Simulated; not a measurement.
**N_C (−1) in a 108-atom cell of SiC (P6_3mc)**

How does the lattice of SiC (P6_3mc) respond to N_C at charge −1, and which states lie at the filling edge? The model is a cell of 108 host atoms with 1 C taken out and 1 N put in.

Program: an electronic-structure code. Level of theory: plane-wave PAW DFT, r2SCAN; relaxation and single points of a defect supercell at fixed charge in a uniform background. Results are calculated unless marked as measured.

## (1) Starting point

The cell holds 108 atoms: 54 Si, 53 C and 1 N. Cell: a = 9.236 Å, b = 9.236 Å, c = 15.108 Å, α = 90.0°, β = 90.0°, γ = 120.0°. It derives from SiC (space group P6_3mc). Nearest the centre at fractional (0.556, 0.444, 0.542): N59 at 0.00 Å, Si89 at 1.89 Å, Si53 at 1.89 Å, Si101 at 1.89 Å, Si51 at 1.89 Å, C23 at 3.08 Å, C47 at 3.08 Å, C11 at 3.08 Å. The cell carries charge −1.

Known beforehand: the electronic dielectric constant, (7.09, 7.09, 7.35), and the static one, (10.43, 10.43, 10.95), computed on the host (DFPT, PBEsol, on the r2SCAN cell), and a cell off the functional's own equilibrium shifts the ionic part.

The cell's shortest repeat is 9.2 Å.

The run is spin-polarised, with the moment locked to 2 μB.

## (2) Relaxing the atoms, r2SCAN

Each atom starts 0.05 Å or so off its site in a random direction: a symmetric start keeps its symmetry, and would miss off-centre moves and Jahn–Teller distortions. Forces are taken at one point at (¼, ¼, ¼). The cell holds 1 electron more than the neutral one, with a uniform background that keeps it neutral on the whole. The moment is locked at 2 μB to get this spin state; other moments, where tried, are runs of their own.

qm1_M2.relax/input.yaml

```yaml
crystal:
  lattice:
    - [3.07866498, 0.0, 0.0]
    - [-1.53933249, 2.66620208, 0.0]
    - [0.0, 0.0, 15.1078644]
  atoms:
    - { symbol: Si, position: [0.33333333, 0.66666667, 0.8329854] }
    - { symbol: Si, position: [0.66666667, 0.33333333, 0.3329854] }
    - { symbol: Si, position: [0.66666667, 0.33333333, 0.66650102] }
    - { symbol: Si, position: [0.33333333, 0.66666667, 0.16650102] }
    - { symbol: Si, position: [0.0, 0.0, 0.49972248] }
    - { symbol: Si, position: [0.0, 0.0, 0.99972248] }
    - { symbol: C, position: [0.0, 0.0, 0.87436694] }
    - { symbol: C, position: [0.0, 0.0, 0.37436694] }
    - { symbol: C, position: [0.33333333, 0.66666667, 0.70799668] }
    - { symbol: C, position: [0.66666667, 0.33333333, 0.20799668] }
    - { symbol: C, position: [0.66666667, 0.33333333, 0.54152848] }
    - { symbol: C, position: [0.33333333, 0.66666667, 0.04152848] }
  supercell: [3, 3, 1]
  defects: [{ substitution: { at: 58, symbol: "N" } }]
total_charge: -1
basis:
  ecutwfc: 500
  xc_grid: 2
hamiltonian:
  xc: r2scan
  pseudopotentials: { kind: paw, paw: { folder: soft_1 } }
kpoints:
  mp_grid: { grid: [1, 1, 1], shift: [0.25, 0.25, 0.25] }
magnetization:
  spin_polarized: true
  initial_magnetization: 2
  spin_locking: { lock_magnetization: hard }
scf:
  occupations: { method: fixed }
  max_iter: 60
output:
  forces: true
  charged_corrections:
    epsilon: [7.09, 7.09, 7.35]
    static_epsilon: [10.43, 10.43, 10.95]
relax:
  f_tol: 0.02
  max_steps: 80
  random_displacement: { amplitude: 0.05, seed: 4484 }
checkpoint:
  write: "../qm1_M2.relax.run"
  compress: false
  write_wavefunctions: true
  write_every: 100000
```

Launch:

```bash
> dft run input.yaml --threads 4 --pin off --max-ram 15073MiB --backend cpu --events-out ev --progress --plain --runs-dir out
```

Numbers of over 12 decimals in the logs are rounded to 6 here.

Log:

```text
[... repeated set-up lines and file paths are left out, and long positions are rounded to six places ...]
Warning: This run holds its total moment fixed (magnetization.spin_locking.lock_magnetization: hard) and mixes its density by anderson or broyden (scf.mixing.algorithm, typed or taken by auto). [...]
Engine: dft, aarch64-unknown-linux-gnu
Pseudopotentials: kind: paw
Pseudopotential: Si, paw, valence charge 4, recommended cutoff 500 eV (meta_gga), soft_1/Si.paw
Pseudopotential: C, paw, valence charge 4, recommended cutoff 500 eV (meta_gga), soft_1/C.paw
Pseudopotential: N, paw, valence charge 5, recommended cutoff 500 eV (meta_gga), soft_1/N.paw
Functional definition: r2SCAN
  parameter k0 = 0.174
  parameter k1 = 0.065
  parameter a1 = 4.9479
  exchange = r2scan_x(k0 = k0, k1 = k1, a1 = a1)
  correlation = r2scan_c
Crystal: 108 atoms, lattice volume = 1116.095 Å³
Basis set: ecut = 500 eV, 28399 PW (Γ), exchange–correlation on 144×144×240 points (8 copies of the dense FFT grid, shifted against one another)
Bands: 326, of which v1, the nominal top of the filled ones, is band 217 counted from 1 (216 counted from 0)
Symmetry: 1 space group operations
k-points: 1
Non-local potential: Si, projectors of the file, l = 0: 2, l = 1: 2, l = 2: 1
Non-local potential: C, projectors of the file, l = 0: 2, l = 1: 2, l = 2: 1
Non-local potential: N, projectors of the file, l = 0: 2, l = 1: 2, l = 2: 1
PAW form: soft (Blöchl's): semilocal exchange-correlation on the pseudo side does not see the compensation charge
PAW frozen core: Si, regenerated for the run's functional (the file was generated under x = pbe(κ = 0.804, μ = 0.219515), c = pbe(β = 0.066725))
PAW frozen core: C, regenerated for the run's functional (the file was generated under x = pbe(κ = 0.804, μ = 0.219515), c = pbe(β = 0.066725))
PAW frozen core: N, regenerated for the run's functional (the file was generated under x = pbe(κ = 0.804, μ = 0.219515), c = pbe(β = 0.066725))
PAW one-centre angular grid: Si, 302 points (default); XC on 160 Gauss nodes
PAW one-centre angular grid: C, 302 points (default); XC on 219 of its mesh's 2255 points in the sphere
PAW one-centre angular grid: N, 302 points (default); XC on 160 Gauss nodes
Initial density: superposition of atomic densities (chi_scale 0.1, normalization cell, long waves kept (reshape's long-wave potential 0.40 eV rms))
Starting moments: Σ|m| = 2 μB on 108 of 108 sites
Initial wavefunctions: pseudopotential atomic-orbital guess
Functional: x = r2scan, c = r2scan; τ floored in thin density (d = 2e-4 eV/Å³)
SCF iter   1: F=—  HF=-48328.554564 eV  |F-HF|=—  |Δ(HF+E_count)|=         —  Δρ=7.20e-2 (↑7.10e-2 ↓7.20e-2)  dr2=3.03e2  dr2_τ=7.43e0  dr2_m=1.65e-2  M=2.000 μB ∫|m|=2.001 μB  β_m=1.20  ethr=3.10e-3  ⟨swp⟩=5.0  Hψ=2226  notcnv=0  defer=210
preconditioner: auto → Resta (q_TF=auto, 2.331 Å⁻¹)  ε∞=3.8  [insulator: Δε(μ)=0.450 eV  Ē_g=13.767 eV  n_scr=244 (ndim 8)  ℏωp=23.2 eV  f_vac=0.000  ε∞_Penn≈3.8]
spin=Collinear: Resta preconditioning applied to the charge; magnetization (m = ρ↑ − ρ↓) channel mixes plain (no charge-response kernel on spin).
SCF iter   2: F=—  HF=-48270.232840 eV  |F-HF|=—  |Δ(HF+E_count)|=    5.83e1  Δρ=4.16e-2 (↑4.14e-2 ↓4.16e-2)  dr2=9.66e1  dr2_τ=3.91e-1  dr2_m=1.24e-2  M=2.000 μB ∫|m|=2.099 μB  β_m=1.20  ethr=3.10e-3  ⟨swp⟩=3.0  Hψ=1112  notcnv=0  defer=213  κ⁻¹=1.0e0(r=1)
SCF iter   3: F=—  HF=-48252.208867 eV  |F-HF|=—  |Δ(HF+E_count)|=    1.80e1  Δρ=1.62e-2 (↑1.61e-2 ↓1.62e-2)  dr2=9.57e0  dr2_τ=3.55e-2  dr2_m=8.47e-3  M=2.000 μB ∫|m|=2.248 μB  β_m=1.20  ethr=3.10e-3  ⟨swp⟩=3.5  Hψ=1006  notcnv=0  defer=213  κ⁻¹=6.0e-2(r=2)
SCF iter   4: F=—  HF=-48252.731375 eV  |F-HF|=—  |Δ(HF+E_count)|=   5.23e-1  Δρ=1.05e-2 (↑1.05e-2 ↓1.05e-2)  dr2=2.98e0  dr2_τ=1.47e-2  dr2_m=1.62e-3  M=2.000 μB ∫|m|=2.175 μB  β_m=1.20  ethr=2.20e-3  ⟨swp⟩=3.0  Hψ=1107  notcnv=0  defer=213  κ⁻¹=1.0e-2(r=3)
SCF iter   5: F=—  HF=-48253.145053 eV  |F-HF|=—  |Δ(HF+E_count)|=   4.14e-1  Δρ=4.48e-3 (↑4.48e-3 ↓4.48e-3)  dr2=7.03e-1  dr2_τ=3.18e-3  dr2_m=1.08e-3  M=2.000 μB ∫|m|=2.112 μB  β_m=1.20  ethr=6.88e-4  ⟨swp⟩=2.5  Hψ=451  notcnv=0  defer=214  κ⁻¹=8.5e-4(r=4)
SCF iter   6: F=—  HF=-48253.229080 eV  |F-HF|=—  |Δ(HF+E_count)|=   8.40e-2  Δρ=1.62e-3 (↑1.62e-3 ↓1.49e-3)  dr2=1.09e-1  dr2_τ=6.03e-4  dr2_m=3.64e-3  M=2.000 μB ∫|m|=2.131 μB  β_m=1.20  ethr=1.62e-4  ⟨swp⟩=3.5  Hψ=831  notcnv=0  defer=214  κ⁻¹=3.6e-4(r=5)
SCF iter   7: F=—  HF=-48253.245048 eV  |F-HF|=—  |Δ(HF+E_count)|=   1.60e-2  Δρ=5.76e-4 (↑5.73e-4 ↓5.76e-4)  dr2=1.37e-2  dr2_τ=7.24e-5  dr2_m=1.43e-4  M=2.000 μB ∫|m|=2.105 μB  β_m=1.20  ethr=2.51e-5  ⟨swp⟩=3.5  Hψ=832  notcnv=0  defer=214  κ⁻¹=5.2e-5(r=6)
SCF iter   8: F=—  HF=-48253.246510 eV  |F-HF|=—  |Δ(HF+E_count)|=   1.46e-3  Δρ=3.90e-4 (↑3.88e-4 ↓3.90e-4)  dr2=5.28e-3  dr2_τ=2.80e-5  dr2_m=3.73e-5  M=2.000 μB ∫|m|=2.104 μB  β_m=1.20  ethr=3.16e-6  ⟨swp⟩=2.5  Hψ=887  notcnv=0  defer=214  κ⁻¹=1.4e-5(r=7)
SCF iter   9: F=—  HF=-48253.247219 eV  |F-HF|=—  |Δ(HF+E_count)|=   7.09e-4  Δρ=1.55e-4 (↑1.52e-4 ↓1.55e-4)  dr2=1.00e-3  dr2_τ=4.33e-6  dr2_m=4.38e-6  M=2.000 μB ∫|m|=2.107 μB  β_m=1.20  ethr=1.22e-6  ⟨swp⟩=2.0  Hψ=986  notcnv=0  defer=214  κ⁻¹=1.8e-6(r=8)
SCF iter  10: F=—  HF=-48253.247407 eV  |F-HF|=—  |Δ(HF+E_count)|=   1.88e-4  Δρ=6.84e-5 (↑6.84e-5 ↓6.32e-5)  dr2=2.88e-4  dr2_τ=1.09e-6  dr2_m=6.18e-6  M=2.000 μB ∫|m|=2.105 μB  β_m=1.20  ethr=2.31e-7  ⟨swp⟩=3.0  Hψ=825  notcnv=0  defer=214  κ⁻¹=1.9e-6(r=8)
SCF iter  11: F=—  HF=-48253.247474 eV  |F-HF|=—  |Δ(HF+E_count)|=   6.70e-5  Δρ=1.83e-5 (↑1.83e-5 ↓1.75e-5)  dr2=1.22e-5  dr2_τ=5.80e-8  dr2_m=1.13e-7  M=2.000 μB ∫|m|=2.104 μB  β_m=1.20  ethr=6.63e-8  ⟨swp⟩=2.0  Hψ=877  notcnv=0  defer=214  κ⁻¹=1.4e-6(r=8)
SCF iter  12: F=—  HF=-48253.247471 eV  |F-HF|=—  |Δ(HF+E_count)|=   2.96e-6  Δρ=1.08e-5 (↑1.03e-5 ↓1.08e-5)  dr2=4.75e-6  dr2_τ=1.98e-8  dr2_m=5.40e-8  M=2.000 μB ∫|m|=2.104 μB  β_m=1.20  ethr=2.30e-9  ⟨swp⟩=3.5  Hψ=1517  notcnv=0  κ⁻¹=1.3e-6(r=8)
SCF iter  13: F=-48253.247470 eV  HF=-48253.247470 eV  |F-HF|=1.19e-7  |Δ(HF+E_count)|=   5.76e-7  Δρ=3.92e-6 (↑3.92e-6 ↓3.69e-6)  dr2=5.34e-7  dr2_τ=3.31e-9  dr2_m=1.23e-8  M=2.000 μB ∫|m|=2.104 μB  ethr=1.09e-9  ⟨swp⟩=3.5  Hψ=1500  notcnv=0
SCF 1 converged in 13 iterations: F = -48253.247470 eV  dr2 = 5.34e-7
  greatest PAW one-centre occupation: 0.814 electrons in one spin orbital (limit 2), on the N atom at site 58 (counted from 0), in its partial waves of l = 0
[...]
SCF iter   4: F=—  HF=-48257.014787 eV  |F-HF|=—  |Δ(HF+E_count)|=   2.30e-5  Δρ=3.64e-5 (↑3.64e-5 ↓3.54e-5)  dr2=2.90e-5  dr2_τ=1.78e-7  dr2_m=1.24e-8  M=2.000 μB ∫|m|=2.099 μB  β_m=1.20  ethr=8.99e-8  ⟨swp⟩=2.0  Hψ=834  notcnv=0  defer=214  κ⁻¹=1.7e-3(r=3)
SCF iter   5: F=—  HF=-48257.014322 eV  |F-HF|=—  |Δ(HF+E_count)|=   4.66e-4  Δρ=1.16e-5 (↑1.08e-5 ↓1.16e-5)  dr2=5.57e-6  dr2_τ=1.92e-8  dr2_m=3.64e-8  M=2.000 μB ∫|m|=2.099 μB  β_m=1.20  ethr=6.68e-9  ⟨swp⟩=2.0  Hψ=694  notcnv=0  defer=210  κ⁻¹=3.0e-4(r=4)
SCF iter   6: F=—  HF=-48257.014322 eV  |F-HF|=—  |Δ(HF+E_count)|=   8.03e-7  Δρ=7.56e-6 (↑7.54e-6 ↓7.56e-6)  dr2=1.32e-6  dr2_τ=9.87e-9  dr2_m=4.59e-9  M=2.000 μB ∫|m|=2.099 μB  β_m=1.20  ethr=1.28e-9  ⟨swp⟩=3.0  Hψ=865  notcnv=0  defer=210  κ⁻¹=3.0e-4(r=5)
SCF iter   7: F=—  HF=-48257.014323 eV  |F-HF|=—  |Δ(HF+E_count)|=   7.95e-7  Δρ=2.03e-6 (↑2.03e-6 ↓1.93e-6)  dr2=2.94e-7  dr2_τ=8.24e-10  dr2_m=2.32e-9  M=2.000 μB ∫|m|=2.099 μB  β_m=1.20  ethr=3.03e-10  ⟨swp⟩=2.0  Hψ=742  notcnv=0  defer=210  κ⁻¹=1.2e-5(r=6)
SCF iter   8: F=—  HF=-48257.014323 eV  |F-HF|=—  |Δ(HF+E_count)|=   4.84e-8  Δρ=1.28e-6 (↑1.28e-6 ↓1.27e-6)  dr2=5.35e-8  dr2_τ=3.31e-10  dr2_m=6.09e-10  M=2.000 μB ∫|m|=2.099 μB  β_m=1.20  ethr=2.30e-11  ⟨swp⟩=4.0  Hψ=1540  notcnv=0  κ⁻¹=9.5e-6(r=7)
SCF iter   9: F=-48257.014323 eV  HF=-48257.014323 eV  |F-HF|=4.07e-9  |Δ(HF+E_count)|=   3.92e-8  Δρ=6.11e-7 (↑6.11e-7 ↓6.09e-7)  dr2=1.38e-8  dr2_τ=6.28e-11  dr2_m=8.38e-11  M=2.000 μB ∫|m|=2.099 μB  ethr=1.23e-11  ⟨swp⟩=3.0  Hψ=1344  notcnv=0
SCF 5 converged in 9 iterations: F = -48257.014323 eV  dr2 = 1.38e-8
relax step   5: F+E_penalty+E_count = -48257.01432322 eV  Δ(F+E_penalty+E_count) = -2.310e-3 eV  max|allowed force component| = 1.295e-2 eV/Å  Δτ_max = 0.0074 Å  (9 SCF iters, accepted)
NSCF: frozen V_eff on 1 k-points
the band table was solved once a step of the walk had ended and its energy, with any forces and stress, was formed, with the checks that follow a solve (3473 applications of the Hamiltonian). They found nothing against the state; [...]
iter 1 solved again at ethr=3.19e-12 eV; its pass at ethr=3.10e-3 eV (dr2=1.38e-8 eV) is discarded
SCF iter   1: F=—  HF=-48257.014323 eV  |F-HF|=—  |Δ(HF+E_count)|=         —  Δρ=6.11e-7 (↑6.11e-7 ↓6.09e-7)  dr2=1.38e-8  dr2_τ=6.29e-11  dr2_m=8.36e-11  M=2.000 μB ∫|m|=2.099 μB  β_m=1.20  ethr=3.19e-12  ⟨swp⟩=1.0  Hψ=1810  notcnv=0
SCF iter   2: F=-48257.014323 eV  HF=-48257.014323 eV  |F-HF|=5.23e-9  |Δ(HF+E_count)|=   4.13e-9  Δρ=4.57e-7 (↑4.53e-7 ↓4.57e-7)  dr2=5.17e-9  dr2_τ=3.42e-11  dr2_m=6.10e-12  M=2.000 μB ∫|m|=2.099 μB  ethr=3.18e-12  ⟨swp⟩=2.0  Hψ=1094  notcnv=0
SCF 6 converged in 2 iterations: F = -48257.014323 eV  dr2 = 5.17e-9
NSCF: frozen V_eff on 1 k-points
the band table was solved once a step of the walk had ended and its energy, with any forces and stress, was formed, with the checks that follow a solve (2123 applications of the Hamiltonian). They found nothing against the state; [...]
SCF converged after 2 iterations
Stability not checked: this state was not tested for a lower state beside it, because the mixer in use, unlike msr1, does not test its closes by its own steps (another_mixer; see scf.mixing.algorithm and scf.lower_state_search)
Magnetization: 2.0000 μB (218.0000 up, 216.0000 down)
Absolute magnetization: 2.1036 μB (∫|ρ↑−ρ↓|, with the PAW one-centre terms)
Spin contamination: 0.0019 ħ² per cell (⟨S²⟩ above its minimum at these occupations)
Per-site moments (μB) at R_I (Å): [(0.00275941, 0.775710), (0.00277637, 0.774622), (0.00718372, 0.774800), [... 105 left out ...]
Free energy (F): -48257.014323 eV
Harris-Foulkes:  -48257.014323 eV  (|F-HF|=5.23e-9)
Internal energy: -48257.014323 eV  (E = F + TS)
E sigma→0 (E₀):  -48257.014323 eV
Fermi energy:    12.130165 (↑ 12.130165, ↓ 9.102882) eV
--- Per-component energies (eV) ---
  E_band       = 1365.279413
  E_kinetic    = 7265.488466
  E_local      = -5235.308753  (includes V_loc(G=0)·N_el)
  E_nonlocal   = 2391.225468
  E_hartree    = 1779.389134
  E_xc         = -5499.455804
  E_vxc        = -6395.875762  (∫ρ·V_xc dr)
  E_paw        = -33502.476245  (= ΣΔE_a)
  E_vpaw       = -517.915543  (= ΣTr[D̂ρ^β])
  E_aug_tail   = 0.000788  (compensation charges beyond the density's cutoff)
  E_vtau       = 298.886558  (kinetic-family band-sum trace: ∫τ·v_τ [+ j·A + Jᵃ·Aᵃ] dr)
  E_ewald      = -15450.407408
  E_core_change = -5.469968  (= ΣΔE_core)
  E_smearing   = -0.000000  (= −TS)
  E_closure    = 0.000000  (closes the sum)
  E_deformation_potential = -18.069897  (in the stress; not in F)
  Σ components = -48257.014323   (vs F -48257.014323, Δ=0.00e0)
--- Forces (eV/Å), atoms counted from 1 ---
  atom   1  Si     0.00647337    -0.00122326    -0.00296693
  atom   2  Si    -0.00058888     0.00482621     0.00406871
  [... 8 atoms left out ...]
  atom  11  C     -0.00237925    -0.00063655    -0.00126752
  [... 11 atoms left out ...]
  atom  23  C     -0.00188549    -0.00207462    -0.00162943
  [... 23 atoms left out ...]
  atom  47  C     -0.00173368    -0.00025772     0.00183559
  [... 3 atoms left out ...]
  atom  51  Si    -0.00076685    -0.00150129     0.00966349
  [... 1 atom left out ...]
  atom  53  Si     0.00355858     0.00607059    -0.00322289
  [... 5 atoms left out ...]
  atom  59  N     -0.00698734     0.01071930    -0.01208487
  [... 11 atoms left out ...]
  atom  71  C     -0.00224838     0.00283124    -0.00165809
  [... 17 atoms left out ...]
  atom  89  Si     0.00407300    -0.00333823    -0.00653702
  [... 11 atoms left out ...]
  atom 101  Si    -0.00132521    -0.01295929     0.00060108
  [... 5 atoms left out ...]
  atom 107  C     -0.00090698     0.00311638    -0.00126186
  [... 1 atom left out ...]
  max |Σ_I F_I| component: 8.48e-2 eV/Å
--- Charged-cell corrections in eV (Makov–Payne, q = -1.000 e, ε = [10.430, 10.430, 10.950]) ---
  F (periodic)     = -48257.014323  (uncorrected; the corrections below are reported, never added to it)
  E_corr1          = +0.166523  (monopole, q²α_M/2ε̄L, of the cell on which ε is isotropic)
  F Makov-Payne    = -48256.847801  (F + E_corr1; no measured alignment; for a localised charge, not one spread in a band: unchecked)
  no potential alignment in this run, which stands beside a crystal: run the host's input off dft write-host-input, and read the two finished runs by dft place-levels (neither reads a slab, a wire or a sheet, whose cell leaves a vacuum)
--- Band table (eV) ---
  k-point 0 ↑: bands = ["-8.2220", "-6.3840", "-6.1351", "-5.9618", [... 318 left out ...] "18.0901", "18.1062", "18.1495", "18.1807"]
  k-point 0 ↓: bands = ["-8.1706", "-6.3554", "-6.1031", "-5.9300", [... 318 left out ...] "18.1261", "18.1452", "18.1911", "18.2216"]
--- Relaxed structure (5 steps of the walk, 5 accepted, 0 SCFs on fresh bases) ---
  F+E_penalty+E_count = -48257.01432322 eV   max|allowed force component| = 1.295e-2 eV/Å
  atoms:
    - { symbol: Si, position: [0.112639, 0.221086, 0.832821] }
    - { symbol: Si, position: [0.221026, 0.112173, 0.332781] }
    [... 8 atoms left out ...]
    - { symbol: C, position: [0.223416, 0.112494, 0.541754] }
    [... 11 atoms left out ...]
    - { symbol: C, position: [0.223301, 0.445093, 0.541885] }
    [... 23 atoms left out ...]
    - { symbol: C, position: [0.554872, 0.112512, 0.541733] }
    [... 3 atoms left out ...]
    - { symbol: Si, position: [0.556691, 0.444172, 0.668383] }
    [... 1 atom left out ...]
    - { symbol: Si, position: [0.329523, 0.332771, 0.499273] }
    [... 5 atoms left out ...]
    - { symbol: N, position: [0.555185, 0.444808, 0.541585] }
    [... 11 atoms left out ...]
    - { symbol: C, position: [0.554977, 0.776713, 0.541876] }
    [... 17 atoms left out ...]
    - { symbol: Si, position: [0.667761, 0.332698, 0.499735] }
    [... 11 atoms left out ...]
    - { symbol: Si, position: [0.667516, 0.670729, 0.499237] }
    [... 5 atoms left out ...]
    - { symbol: C, position: [0.887654, 0.776728, 0.541774] }
    [... 1 atom left out ...]
```

Run time: 8.5 min. Hardware: 4 threads of Arm Neoverse V1, shared host; peak memory 5.3 GiB.

Step by step:

```tsv
step	energy less that of the first step (eV)	largest force component (eV/Å)
1	0.0000	2.1788
2	-2.8274	1.2449
3	-3.7627	0.1066
4	-3.7645	0.0588
5	-3.7669	0.0130
```

The atoms that moved most (Å, from the sites as typed, ahead of the random displacement, the mean shift of all atoms taken out):

```tsv
atom	dx	dy	dz	length
C92	-0.036	0.020	0.018	0.045
Si53	-0.035	-0.006	-0.007	0.036
Si101	-0.013	0.031	-0.008	0.034
C80	-0.027	0.015	0.003	0.031
C20	-0.027	0.016	0.003	0.031
C8	-0.027	0.015	0.003	0.031
C68	-0.026	0.015	0.004	0.030
Si51	0.010	-0.004	0.028	0.030
```

The largest force component ends at 0.0130 eV/Å, within the tolerance of 0.02 eV/Å. The energy fell by 3.77 eV, counted from the randomly displaced start.

Neighbours of N59 at the end:

```tsv
atom	distance (Å)
Si89	1.905
Si53	1.915
Si51	1.916
Si101	1.917
C57	3.051
C92	3.054
C71	3.066
C23	3.067
C11	3.067
C45	3.067
C47	3.068
C107	3.068
C95	3.069
C93	3.072
C56	3.078
C104	3.080
```

(Continued in part 2 of 2.)

[Logs are printed without paths, hosts, clocks, repeated set-up lines and the standing remarks that a program may print on its own settings, such as how far it seeks lower states.]

[Hosts, paths, dates, database ids (printed as entryN), source tags and the programs' standing remarks are cut or masked in the printed files.]

[A defect's name tells the site on which it was built; relaxed atoms can leave that site.]

[For some hosts the program warned that the k-mesh of the response run may be too coarse for force constants and the static dielectric constant; such warnings are not shown here.]
